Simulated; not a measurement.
# V_N (site 2) (+3) in a 120-atom cell of Be3N2 (P6_3/mmc), part 2 of 2

One charge state (+3) of a vacancy in Be3N2 (P6_3/mmc), run in a cell of 120 host atoms with 1 N taken out.

Plane-wave PAW DFT, PBEsol; relaxation and single points of a defect supercell at fixed charge in a uniform background.

So far: The starting structure; Geometry, PBEsol.

### 3. Levels and charges at this geometry

Level of this step: plane-wave PAW DFT, PBEsol; single point of a charged defect supercell on the structure relaxed with PBEsol.

The relaxed structure is kept and the sampling changed to a 2×2×2 shifted mesh. This run also reports how far each state near the gap is spread.

The sampling is now a 2×2×2 shifted mesh.

Contents of qp3.point/input.yaml:

```yaml
crystal:
  checkpoint: "../qp3.relax.run"
  host: checkpoint
total_charge: 3
basis:
  ecutwfc: 420
  xc_grid: 2
hamiltonian:
  xc: pbesol
kpoints:
  mp_grid: { grid: [2, 2, 2], shift: [0.5, 0.5, 0.5] }
scf:
  occupations: { method: fermi_dirac, width: 0.01 }
  max_iter: 100
output:
  forces: true
  eigenvalues: true
  charged_corrections:
    epsilon: [4.54, 4.54, 5.47]
    static_epsilon: [11.71, 11.71, 32.82]
    defect_position: [0.5, 0.666667, 0.75]
  eigenstates: { localisation: true }
  populations: true
  band_densities: [{ bands: [v1, v1] }, { bands: [c1, c1] }]
  write_density: true
  write_potential: true
  volumetric_format: npy
checkpoint:
  read: "../qp3.relax.run"
  write: "../qp3.point.run"
  compress: false
  write_wavefunctions: false
  write_every: 100000
```

The run is started by

```console
$ dft run input.yaml --threads 4 --pin off --max-ram 7536MiB --backend cpu --events-out ev --progress --plain --runs-dir out
```

Numbers of over 12 decimals in the logs are rounded to 6 here.

Log:

```text
[...]
crystal.checkpoint: the structure is that of <dir>, a `relax` run, at its step 12: its result, under pbesol at a charge of 3 e; 119 atoms read, 0 with a starting moment; crystal.structure_sha256 for this input is
[...]
Crystal: 119 atoms, lattice volume = 812.349 Å³
Basis set: ecut = 420 eV, 15933 PW (Γ), exchange–correlation on 144×144×144 points (8 copies of the dense FFT grid, shifted against one another)
Bands: 307, of which v1, the nominal top of the filled ones, is band 188 counted from 1 (187 counted from 0)
Symmetry: 1 space group operations
[...]
k-points: 4 of 8 (time reversal used)
[...]
Stability of the state it starts from, as read at its close in the unpolarized treatment: not read negative (Ritz values of 1 − χ₀K, real part plus size of imaginary part, from 1.2 to 1.6, by its mixing steps under no symmetry)
[...]
iter 1 solved again at ethr=1.33e-7 eV; its pass at ethr=3.10e-3 eV (dr2=5.01e-4 eV) is discarded
[...]
SCF iter   6: F=-24450.440001 eV  HF=-24450.440001 eV  |F-HF|=2.15e-9  |Δ(HF+E_count)|=   5.55e-9  Δρ=4.48e-7  dr2=2.91e-9  ethr=6.22e-12  ⟨swp⟩=21.0  Hψ=9193  notcnv=0
SCF 1 converged in 6 iterations: F = -24450.440001 eV  dr2 = 2.91e-9
[...]
SCF converged after 6 iterations
Free energy (F): -24450.440001 eV
[...]
Internal energy: -24450.440001 eV  (E = F + TS)
E sigma→0 (E₀):  -24450.440001 eV
Fermi energy:    8.595576 eV
[...]
--- Forces (eV/Å), atoms counted from 1 ---
  atom   1  Be    -0.00094786    -0.00898167    -0.00513415
  atom   2  Be     0.00096257    -0.00898761    -0.00566873
  [... 45 atoms left out ...]
  atom  48  Be     0.00082274    -0.01722257     0.00217501
  [... 2 atoms left out ...]
  atom  51  N      0.00093009     0.00309884    -0.01253967
  [... 37 atoms left out ...]
  atom  89  N     -0.01231099     0.00281671    -0.01631206
  [... 4 atoms left out ...]
  atom  94  Be    -0.00011285     0.00749377    -0.00962380
  [... 2 atoms left out ...]
  atom  97  Be     0.00159639     0.01342474     0.02065408
  [... 8 atoms left out ...]
  atom 106  Be    -0.00162125    -0.01573691     0.00051350
  atom 107  Be    -0.00056398     0.01200312    -0.00922113
  [... 1 atom left out ...]
  atom 109  N     -0.00177743     0.00242024    -0.01071745
  [... 3 atoms left out ...]
  atom 113  N      0.00075234    -0.01349388     0.04101853
  [... 5 atoms left out ...]
  atom 119  N      0.01109972     0.00444107    -0.01458231
  max |Σ_I F_I| component: 3.79e-5 eV/Å
[...]
F Makov-Payne    = n/a  (the rows are of the electrons' constant alone; dft place-levels tells what screens the charge)
[...]
--- Band table (eV) ---
[...]
[... further k-points left out ...]
--- Löwdin populations: 119 sites ---
  site symbol       q [e]
     0     Be      0.5161
     1     Be      0.5161
  [... 45 atoms left out ...]
    47     Be      0.5233
  [... 2 atoms left out ...]
    50      N      6.7452
  [... 37 atoms left out ...]
    88      N      6.8501
  [... 4 atoms left out ...]
    93     Be      0.5207
  [... 2 atoms left out ...]
    96     Be      0.5301
  [... 8 atoms left out ...]
   105     Be      0.5233
   106     Be      0.5230
  [... 1 atom left out ...]
   108      N      6.7452
  [... 3 atoms left out ...]
   112      N      6.7462
  [... 5 atoms left out ...]
   118      N      6.8501
  spilling = 0.049010 (of n_electrons = 376.000000)
--- Band densities, each state counted as filled ---
  window                                       electrons  max residual (eV)  cut levels
  bands: [v1, v1]                               2.000000             1.6e-9           0
  bands: [c1, c1]                               2.000000             9.7e-6           0
```

Wall time 1.9 min (4 threads of Arm Neoverse V2, shared host); peak memory 4.6 GiB.

Under PBEsol at a 2×2×2 shifted mesh the largest force component on this structure is 0.04 eV/Å.

From eigenstates.tsv, first k-point; energies on the run's zero. The participation number counts the atoms that a state is spread over, of 119; bands count from 0.

```csv
spin,band,energy (eV),occupation,participation,largest share on,share
both,182,7.045,2.00,52.1,N27,0.04
both,183,7.175,2.00,50.3,N28,0.06
both,184,7.265,2.00,40.8,N87,0.07
both,185,7.292,2.00,56.2,N26,0.04
both,186,7.321,2.00,46.8,N27,0.05
both,187,7.590,2.00,42.6,N25,0.05
both,188,9.501,0.00,13.9,Be97,0.13
both,189,11.736,0.00,36.3,Be94,0.11
both,190,12.181,0.00,98.7,Be104,0.02
both,191,12.303,0.00,85.8,Be33,0.02
both,192,12.474,0.00,71.8,Be94,0.05
```

Under PBEsol at the first k-point of a 2×2×2 shifted mesh, the highest filled state is spread over 43 of 119 atoms, and the lowest empty one, 1.91 eV above it, is spread over 14 of 119 atoms.

Valence electrons by atom (Löwdin), nearest atoms first, with the excess over far atoms of the same element, which can also hold differences between inequivalent host sites (the log counts sites from 0):

```csv
atom,distance from the centre (Å),electrons,excess
Be107,1.99,0.523,0.006
Be106,2.00,0.523,0.006
Be48,2.00,0.523,0.006
Be97,2.01,0.530,0.013
Be94,2.05,0.521,0.004
N109,2.75,6.745,-0.076
N51,2.75,6.745,-0.076
N113,2.75,6.746,-0.075
```

Smooth density of the highest filled band in the ab plane at fractional z = 0.750, through the centre, with atoms of Be and N within 0.45 Å of it.

Ten steps, logarithmic in the rise over the least value, from '0' (0.00 × 1e-2 Å⁻³) to '9' (2.17 × 1e-2 Å⁻³), each cell a mean:
```
3568997410122224677863011221
2356875213444213456531244431
1235552246764101234313577520
0012223577763101222235787520
2333223577752111122345787410
5654213456532101112234675214
8864101334321000111123443257
9863001112210000011001222568
9741022222100000111112213578
7522354432000001233444312468
5335776531000112356765201355
2357887520011123567764100123
2356886301222213567751012233
1235764124543212455422355553
0023432467754201233235788753
0011224688864100122257999851
2222124678752012332357899631
5543113456532345542245776324
8754101234335778741124553368
9864100122368989741012323689
9852123332468887520001224678
8632466531356665212333223457
5336887520133442356664211245
2468998520011213578774200133
```
Columns run along a (9.8 Å), rows up along b (9.8 Å). Atoms in or near the plane, at fractional coordinates: Be at (0.00, 0.00), Be at (0.16, 0.33), Be at (0.33, 0.17), N at (0.00, 0.17), N at (0.17, 0.00), N at (0.33, 0.33), Be at (0.00, 0.50), Be at (0.17, 0.83), N at (0.00, 0.67), N at (0.17, 0.50), N at (0.34, 0.83), Be at (0.50, 0.00), Be at (0.67, 0.33), Be at (0.83, 0.17) and more.

Smooth density of the lowest empty band in the ab plane at fractional z = 0.750, through the centre, with atoms of Be and N within 0.45 Å of it.

Ten steps, logarithmic in the rise over the least value, from '_' (0.00 Å⁻³) to '@' (0.12 Å⁻³), each cell a mean:
```
..__..--==--..__......____..::--++##%%++::....____::----
::__..::--....::----....--------==**++--::::::__::++++==
..____......--==****--++==::__....::::::..::::::****++--
______....::==**######**::..--==++****++::--**++##**==::
__________--==++++****----++**##%%%%%%**::++%%**--::..__
__________......::==--++**##%%@@@@@@##++..++**==________
..____________::::--**##%%@@@@@@@@%%##==..--==::______..
....________::::::**%%@@@@@@@@@@@@##++::..::--..____..::
....______..::::==##%%@@@@@@@@@@%%**==..::--::______..::
__________..--..==**%%%%@@@@@@%%##==..====--____________
__..::--::==++--::++##%%%%@@%%##++::**##==..____________
..--++****####--..==++**##%%##++::++##**==--..______....
--++**##++**++::__..--==++++--..----**##**--..____......
--====--::==--::::::--::....::::..--****==::____::::....
::::::__..::----++####==::::::____--====::....----::____
__________..::--++##++::....____..::::....::--====::____
______________::++##++::______________..::--====--..____
____________..==****==::______________......::::::..____
::::..______::==++==--..____..________________......____
::::______..::----::..____......________..::::________..
..____________......______::::..____..::====--..____....
____________........______....______::++**++==..______..
__....::------::..__________________==##**==::__________
__..::--====--..______________..::--++**==..________....
```
Columns run along a (9.8 Å), rows up along b (9.8 Å). Atoms in or near the plane, at fractional coordinates: Be at (0.00, 0.00), Be at (0.16, 0.33), Be at (0.33, 0.17), N at (0.00, 0.17), N at (0.17, 0.00), N at (0.33, 0.33), Be at (0.00, 0.50), Be at (0.17, 0.83), N at (0.00, 0.67), N at (0.17, 0.50), N at (0.34, 0.83), Be at (0.50, 0.00), Be at (0.67, 0.33), Be at (0.83, 0.17) and more.

Valence density in the ab plane at fractional z = 0.750, through the centre, with atoms of Be and N within 0.45 Å of it. It is the smooth field of the valence electrons, not physical close to the nuclei.

Ten even steps from '0' (0.0 e/Å³) to '9' (3.6 e/Å³), each cell a mean:
```
0137972000000001379730000000
0123421001221001244210012210
0011100125742000011001256410
0000001269941000000012798410
0000001389520000000014895200
1221001244200000000012442000
6631000111000000000001110013
9730000000000000000000000138
8410000000000000000000000259
3100122110000000001222100134
1001465200000000014752000011
0015996100000000259961000000
0126973000000001379720000000
0023421001221001234210012210
0011100125742000011001256410
0000001379941000000012799410
0000001488510000000014895200
1221001243100012210012442000
6631000111001366310001110013
9720000000014897200000000148
8410000000025984100000000259
3100112210013431001121100134
1001465200001110014652000011
0025996100000000259951000000
```
Columns run along a (9.8 Å), rows up along b (9.8 Å). Atoms in or near the plane, at fractional coordinates: Be at (0.00, 0.00), Be at (0.16, 0.33), Be at (0.33, 0.17), N at (0.00, 0.17), N at (0.17, 0.00), N at (0.33, 0.33), Be at (0.00, 0.50), Be at (0.17, 0.83), N at (0.00, 0.67), N at (0.17, 0.50), N at (0.34, 0.83), Be at (0.50, 0.00), Be at (0.67, 0.33), Be at (0.83, 0.17) and more.

From the caveats of place-levels on the PBEsol run of this state at a 2×2×2 shifted mesh, each cut to its opening words:

- charge +3: it parts from the run at its places by a charge that spreads by about 1.6 Å along one vector (1.5 Å or more is wide), by its potential at epsilon [4.54, 4.54, [...]
- charge +3: its alignment with the host at atomic sites is doubtful: the mean over the far sites moves by -0.0643 eV from their farther parts to their nearer, more than [...]
- charge +3: the far atoms show a dipole or second moment of the defect's charge, for which the correction takes or leaves out 0.275 eV: further moments aren't read, and [...]
- charge +3: its displacements don't fall off away from the defect: farther atoms stand 0.068 Å off the host's places

### 4. What came out

```
charge                                                                 : +3
total moment                                                           : none, the run has no spin polarisation
energy gained in the first finished relaxation of this state as set up : 4.96 eV, from the randomly displaced start
largest displacement from the ideal sites                              : 0.55 Å
atoms nearest to the centre                                            : Be 1.99, Be 2.00, Be 2.00, Be 2.01, Be 2.05, N 2.75, N 2.75, N 2.75 Å
highest filled state at the first k-point                              : spread over 43 of 119 atoms
lowest empty state at the first k-point                                : 1.91 eV above it, spread over 14 of 119 atoms
```

**Reading.** At charge +3 the cell relaxes by 4.96 eV from its start (a figure that depends in part on that start) in its first finished relaxation; after the last one (PBEsol) atoms stand up to 0.55 Å from the ideal sites; at the first k-point the highest filled state is spread over 43 of 119 atoms and the lowest empty one lies 1.91 eV above it. place-levels (PBEsol) holds charge +3 at 0 μB, and puts (+3/+2) at 0.06 eV above the valence top, with a gap of 3.25 eV. The energy fell by 4.961 eV from the randomly displaced start; against the sites as typed, Be106 ends farthest off, by 0.55 Å, once the mean shift is taken out. Against a neutral run at the same places, place-levels reads the difference in charge as wide (1.58 Å where it is widest against the cell, wide from 1.47 Å); the carrier so read can be that of either run. What this leaves open: PBEsol makes the gap too small and tends to spread out bound carriers.

[Logs are printed without paths, hosts, clocks, repeated set-up lines and the standing remarks that a program may print on its own settings, such as how far it seeks lower states.]

[Hosts, paths, dates, database ids (printed as entryN), source tags and the programs' standing remarks are cut or masked in the printed files.]

[A defect's name tells the site on which it was built; relaxed atoms can leave that site.]

[For some hosts the program warned that the k-mesh of the response run may be too coarse for force constants and the static dielectric constant; such warnings are not shown here.]
